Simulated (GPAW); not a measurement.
**Cost against accuracy in the optics of SnO (Romarchite)**

How far do the settings move the optical read-outs of SnO (Romarchite)?

Program: GPAW 26.7.0. Level of theory: DFT, PBE, plane-wave PAW (GPAW data sets), scalar-relativistic, RPA, optical limit. Results are calculated unless marked as measured.

### 1. The structure

Symmetry: P4/nmm, No. 129, tetragonal system. Conventional cell: a = 3.799 Å, b = 3.799 Å, c = 4.841 Å, α = 90.00°, β = 90.00°, γ = 90.00°. Sn has 4 O at 2.22 Å nearest. O has 4 Sn at 2.22 Å nearest. Farther neighbours and most contacts between anions are not listed.

### 2. Ground state

First the ground state: is it a metal or has it a gap?

This step: DFT, PBE, plane-wave PAW (GPAW data sets), scalar-relativistic, ground state (GPAW 26.7.0).

File gs.py:

```python
from ase import Atoms
from ase.dft.bandgap import bandgap
from gpaw import GPAW, PW, FermiDirac

atoms = Atoms(['Sn', 'Sn', 'O', 'O'],
              cell=[[3.798600000000, 0.000000000000, 0.000000000000],
                    [0.000000000000, 3.798600000000, 0.000000000000],
                    [0.000000000000, 0.000000000000, 4.840800000000]],
              scaled_positions=[[0.000000000000, 0.500000000000, 0.763100000000],
                                [0.500000000000, 0.000000000000, 0.236900000000],
                                [0.500000000000, 0.500000000000, 0.000000000000],
                                [0.000000000000, 0.000000000000, 0.000000000000]],
              pbc=[True, True, True])
atoms.calc = GPAW(mode=PW(500), xc='PBE', kpts={'size': (6, 6, 5), 'gamma': True},
                  occupations=FermiDirac(0.05), maxiter=150, txt='gs.txt')
print('energy (eV)', atoms.get_potential_energy())
print('Fermi level (eV)', atoms.calc.get_fermi_level())
print('valence electrons', atoms.calc.get_number_of_electrons())
print('gap (eV)', bandgap(atoms.calc, output=None)[0])
print('direct gap (eV)', bandgap(atoms.calc, direct=True, output=None)[0])
atoms.calc.write('gs.gpw')
```

On the command line:

```console
$ OMP_NUM_THREADS=1 python gs.py
```

Numbers of over 12 decimals in the logs are rounded to 6 here.

The program printed:

```text
__  _  _
 | _ |_)|_||  |
 |__||  | ||/\| - 26.7.0

Versions:
  Python: 3.12.14
  ASE:    3.29.0
  Numpy:  2.5.5
  Scipy:  1.18.1
  Libxc:  7.0.0

Input parameters:
  mode=PW(ecut=500.0),
  kpts=MonkhorstPack(size=(6, 6, 5), gamma=True),
  maxiter=150,
  occupations=Occupations(name='fermi-dirac', width=0.05, fixmagmom=False),
  xc=XC(name='PBE')

Diagonalizing LCAO Hamiltonian
Converting LCAO to pw mode
   .--------.
[...]
|         24 |        12.607 |     0.000 |
|         25 |        12.607 |     0.000 |

Gap: 0.055 eV
Transition (v -> c):
  (s=0, k=0, n=19, [0.00, 0.00, 0.00]) -> (s=0, k=27, n=20, [0.50, 0.50, 0.00])
Direct/indirect transitions are different
Direct gap: 1.970 eV
Transition at: (s=0, k=27, n=19, [0.50, 0.50, 0.00])

--- standard output ---
energy (eV) -22.734368
Fermi level (eV) 6.948059
valence electrons 40.0
gap (eV) 0.054813
direct gap (eV) 1.969511
[key lines of the parts left out:]
Converged in 9 steps
Free energy:     -22.735310
dipole moment: (-23.469051, -23.469051, -27.274239)  # |e|*Ang
```

The job ended after 18 s (1 thread of Arm Neoverse V1, shared host; peak memory 0.17 GiB).

Numbers from this step:

- energy: -22.73 eV
- Fermi energy: 6.948 eV
- electrons: 40

The gap, 0.05 eV, is so small that the occupations stay smeared, and the carriers that the smearing makes get a Drude term.

### 3. Bands for the response

The response needs many more empty bands than the density does.

This step: DFT, PBE, plane-wave PAW (GPAW data sets), scalar-relativistic, bands at fixed density (GPAW 26.7.0).

File nscf.py:

```python
from ase.dft.bandgap import bandgap
from gpaw import GPAW, FermiDirac

calc = GPAW('gs.gpw').fixed_density(kpts={'size': (8, 8, 7), 'gamma': True}, nbands=60, convergence={'bands': 54},
                                    occupations=FermiDirac(0.05), txt='nscf.txt')
print('gap (eV)', bandgap(calc, output=None)[0])
print('direct gap (eV)', bandgap(calc, direct=True, output=None)[0])
print('top band over the Fermi level (eV)', min(calc.get_eigenvalues(kpt=k)[53] for k in range(len(calc.get_ibz_k_points()))) - calc.get_fermi_level())
calc.write('full.gpw', mode='all')
```

On the command line:

```console
$ OMP_NUM_THREADS=1 python nscf.py
```

The program printed:

```text
Diagonalizing LCAO Hamiltonian
Converting LCAO to pw mode
convergence criteria:
- Maximum integral of absolute [eigenst]ate change: 4e-08 eV^2 / valence electron
maximum number of iterations: 150

SCF iterations
|iter     |      energy | eigst |  dens |
|iter:   1||             | +3.39 |       |
|iter:   2||             | +2.12 |       |
|iter:   3||             | +1.02 |       |
[...]
|iter:  12||             | -6.63 |       |
|iter:  13||             | -7.16 |       |
|iter:  14||             | -7.66c|       |
SCF steps: 14
  __  _  _
 | _ |_)|_||  |
 |__||  | ||/\| - 26.7.0

Versions:
  Python: 3.12.14
  ASE:    3.29.0
  Numpy:  2.5.5
  Scipy:  1.18.1
  Libxc:  7.0.0

Input parameters:
  mode=PW(ecut=500.0),
  convergence={'bands': 54},
  gpts=array([20, 20, 25]),
  kpts=MonkhorstPack(size=(8, 8, 7), gamma=True),
  maxiter=150,
  nbands=60,
  occupations=Occupations(name='fermi-dirac', width=0.05, fixmagmom=False),
  parallel={},
  xc=XC(name='PBE')

--- standard output ---
gap (eV) 0.054813
direct gap (eV) 1.969511
top band over the Fermi level (eV) 26.034079
```

Run time: 1.9 min. Hardware: 1 thread; peak memory 0.28 GiB.

### 4. Dielectric function, RPA

Transitions between filled and empty bands, summed over the zone, give the optical response, so mesh, band count and broadening shape it.

The induced potential is part of this response.

This step: DFT, PBE, plane-wave PAW (GPAW data sets), scalar-relativistic, RPA, optical limit (GPAW 26.7.0).

File df.py:

```python
from gpaw.response.df import DielectricFunction

df = DielectricFunction('full.gpw', frequencies={'type': 'nonlinear', 'domega0': 0.03, 'omega2': 8},
                        ecut=60,
                        eta=0.1,
                        nbands=54,
                        rate=0.1,
                        txt='df.txt')
for direction in ['x', 'z']:
    df.get_dielectric_function(xc='RPA', direction=direction, filename=f'df_{direction}.csv')
```

On the command line:

```console
$ OMP_NUM_THREADS=1 python df.py
```

The program printed:

```text
Using integrator: PointIntegrator
NonLinearFrequencyDescriptor(from 0.000 to 53.918 eV, 475 points)
Nonperiodic BCs:  [False False False]
Using integrator: PointIntegrator
NonLinearFrequencyDescriptor(from 0.000 to 53.918 eV, 475 points)
Nonperiodic BCs:  [False False False]
Using integrator: PointIntegrator

Calculating chi0 body with:
    Ground state adapter containing:
    Number of spins: 1
    Number of kpoints: 448
    Number of irreducible kpoints: 60
    Number of completely occupied states: 19
    Number of partially occupied states: 22

[...]
Integral kind: spectral function wings

Calculating drude chi0 with:
    Number of frequency points:475
    Plasma frequency decay rate: 0.1 eV

    Ground state adapter containing:
    Number of spins: 1
    Number of kpoints: 448
    Number of irreducible kpoints: 60
    Number of completely occupied states: 19
    Number of partially occupied states: 22

Symmetries of q_c:
    Direct symmetries (Uq -> q): 8
    Indirect symmetries (TUq -> q): 8
In total 16 allowed symmetries.

60 groups of equivalent kpoints. 86.607143% reduction.

Integral kind: intraband
Plasma frequency:
[[0.29-0.j 0.  +0.j 0.  +0.j]
 [0.  +0.j 0.29-0.j 0.  +0.j]
 [0.  +0.j 0.  +0.j 0.42-0.j]]
```

Run time: 21 s. Hardware: 1 thread; peak memory 0.39 GiB.

The Im ε has structure finer than the step of the table below, so its rows give means over 0.5 eV, whole bins alone (the curve runs from 0.305 to 21.9 eV). Peaks (eV: height): E ∥ x 3.10: 12.4, 3.76: 9.52, 4.38: 9.04, 4.79: 11.1, 6.71: 4.15; E ∥ z 2.90: 6.00, 4.02: 12.1, 4.33: 10.5, 4.89: 14.9, 6.76: 6.40.

Sum at mesh points, not converged in k. Im ε against photon energy; means over each step:

```tsv
photon energy (eV)	E ∥ x	E ∥ z
1.0	0.139	0.119
1.5	0.301	0.194
2.0	1.62	0.772
2.5	4.44	2.76
3.0	10.4	4.53
3.5	9.05	4.14
4.0	7.11	10.1
4.5	8.41	9.58
5.0	8.47	11.7
5.5	5.54	6.44
6.0	4.15	4.58
6.5	3.32	4.65
7.0	3.37	5.46
7.5	3.12	3.28
8.0	3.35	2.05
8.5	3.46	1.93
9.0	2.99	1.83
9.5	2.41	1.70
10.0	2.40	1.57
10.5	2.32	1.49
11.0	2.30	1.46
11.5	1.80	1.48
12.0	1.17	1.11
12.5	1.20	1.04
13.0	0.885	0.868
13.5	0.788	0.580
14.0	0.793	0.649
14.5	0.960	1.06
15.0	0.925	1.16
15.5	1.47	0.958
16.0	1.50	0.722
16.5	1.08	0.729
17.0	0.857	0.585
17.5	0.762	0.499
18.0	0.721	0.435
18.5	0.762	0.371
19.0	0.723	0.277
19.5	0.624	0.291
20.0	0.588	0.326
20.5	0.536	0.279
21.0	0.532	0.274
21.5	0.496	0.306
```

### 5. ALDA kernel

ALDA on top of RPA lets exchange and correlation respond too.

This step: DFT, PBE, plane-wave PAW (GPAW data sets), scalar-relativistic, linear-response TDDFT with the ALDA kernel, optical limit (GPAW 26.7.0).

df.py, as its differences from that of step 4:

```diff
@@ -9,2 +9,2 @@
 for direction in ['x', 'z']:
-    df.get_dielectric_function(xc='RPA', direction=direction, filename=f'df_{direction}.csv')
+    df.get_dielectric_function(xc='ALDA', direction=direction, filename=f'df_{direction}.csv')
```

On the command line:

```console
$ OMP_NUM_THREADS=1 python df.py
```

The program printed:

```text
Using integrator: PointIntegrator
NonLinearFrequencyDescriptor(from 0.000 to 53.918 eV, 475 points)
Nonperiodic BCs:  [False False False]
Using integrator: PointIntegrator
NonLinearFrequencyDescriptor(from 0.000 to 53.918 eV, 475 points)
Nonperiodic BCs:  [False False False]
Using integrator: PointIntegrator

Calculating chi0 body with:
    Ground state adapter containing:
    Number of spins: 1
    Number of kpoints: 448
    Number of irreducible kpoints: 60
    Number of completely occupied states: 19
    Number of partially occupied states: 22

[...]
Integral kind: spectral function wings

Calculating drude chi0 with:
    Number of frequency points:475
    Plasma frequency decay rate: 0.1 eV

    Ground state adapter containing:
    Number of spins: 1
    Number of kpoints: 448
    Number of irreducible kpoints: 60
    Number of completely occupied states: 19
    Number of partially occupied states: 22

Symmetries of q_c:
    Direct symmetries (Uq -> q): 8
    Indirect symmetries (TUq -> q): 8
In total 16 allowed symmetries.

60 groups of equivalent kpoints. 86.607143% reduction.

Integral kind: intraband
Plasma frequency:
[[0.29-0.j 0.  +0.j 0.  +0.j]
 [0.  +0.j 0.29-0.j 0.  +0.j]
 [0.  +0.j 0.  +0.j 0.42-0.j]]
```

It took 28 s on 1 thread; peak memory 0.89 GiB.

The Im ε, E ∥ x has structure finer than the step of the table below, so its rows give means over 0.5 eV, whole bins alone (the curve runs from 0.305 to 21.9 eV). Peaks (eV: height): base run 3.10: 12.4, 3.76: 9.52, 4.38: 9.04, 4.79: 11.1, 6.71: 4.15; ALDA kernel 3.10: 13.8, 3.59: 10.3, 4.33: 9.71, 4.79: 11.3.

The runs together, line E ∥ x. The Im ε, E ∥ x by photon energy; means over each step:

```tsv
photon energy (eV)	base run	ALDA kernel
1.0	0.139	0.151
1.5	0.301	0.332
2.0	1.62	1.79
2.5	4.44	5.02
3.0	10.4	11.7
3.5	9.05	9.82
4.0	7.11	7.70
4.5	8.41	9.00
5.0	8.47	8.24
5.5	5.54	5.46
6.0	4.15	4.03
6.5	3.32	3.33
7.0	3.37	3.38
7.5	3.12	3.21
8.0	3.35	3.52
8.5	3.46	3.62
9.0	2.99	3.02
9.5	2.41	2.40
10.0	2.40	2.44
10.5	2.32	2.33
11.0	2.30	2.30
11.5	1.80	1.68
12.0	1.17	1.10
12.5	1.20	1.15
13.0	0.885	0.859
13.5	0.788	0.792
14.0	0.793	0.815
14.5	0.960	0.982
15.0	0.925	0.962
15.5	1.47	1.55
16.0	1.50	1.51
16.5	1.08	1.08
17.0	0.857	0.848
17.5	0.762	0.760
18.0	0.721	0.729
18.5	0.762	0.756
19.0	0.723	0.711
19.5	0.624	0.609
20.0	0.588	0.575
20.5	0.536	0.529
21.0	0.532	0.523
21.5	0.496	0.487
```

### 6. What came out

In words: The carriers' damping of 0.1 eV is typed, not computed; it shapes the response at the lowest energies. Spin-orbit coupling is left out although heavy atoms are present. The gap is so small that the smearing puts carriers across it; at a true gap they would be absent, and excitons are missing too. In this version of GPAW the matrix elements of the optical limit are incomplete, which can lower ε − 1 by up to a tenth where first-row anions or d states rule, and shift it by more in d metals. GPAW's carrier term has the form −ωp²/(ω + i·rate)², which damps like twice the rate and fails at low energy, so the curves leave the lowest energies out. In the base run the sum runs over mesh points 0.21 Å⁻¹ apart with no interpolation, so peaks are partly noise of the mesh, and the Drude plasma energy, a sum over the Fermi surface, isn't converged.

[Machine, clock and banner lines and Python warnings are left out of the logs.]

[Logs are printed without paths, hosts, clocks, repeated set-up lines and the standing remarks that a program may print on its own settings, such as how far it seeks lower states.]

[Hosts, paths, dates, database ids (printed as entryN), source tags and the programs' standing remarks are cut or masked in the printed files.]
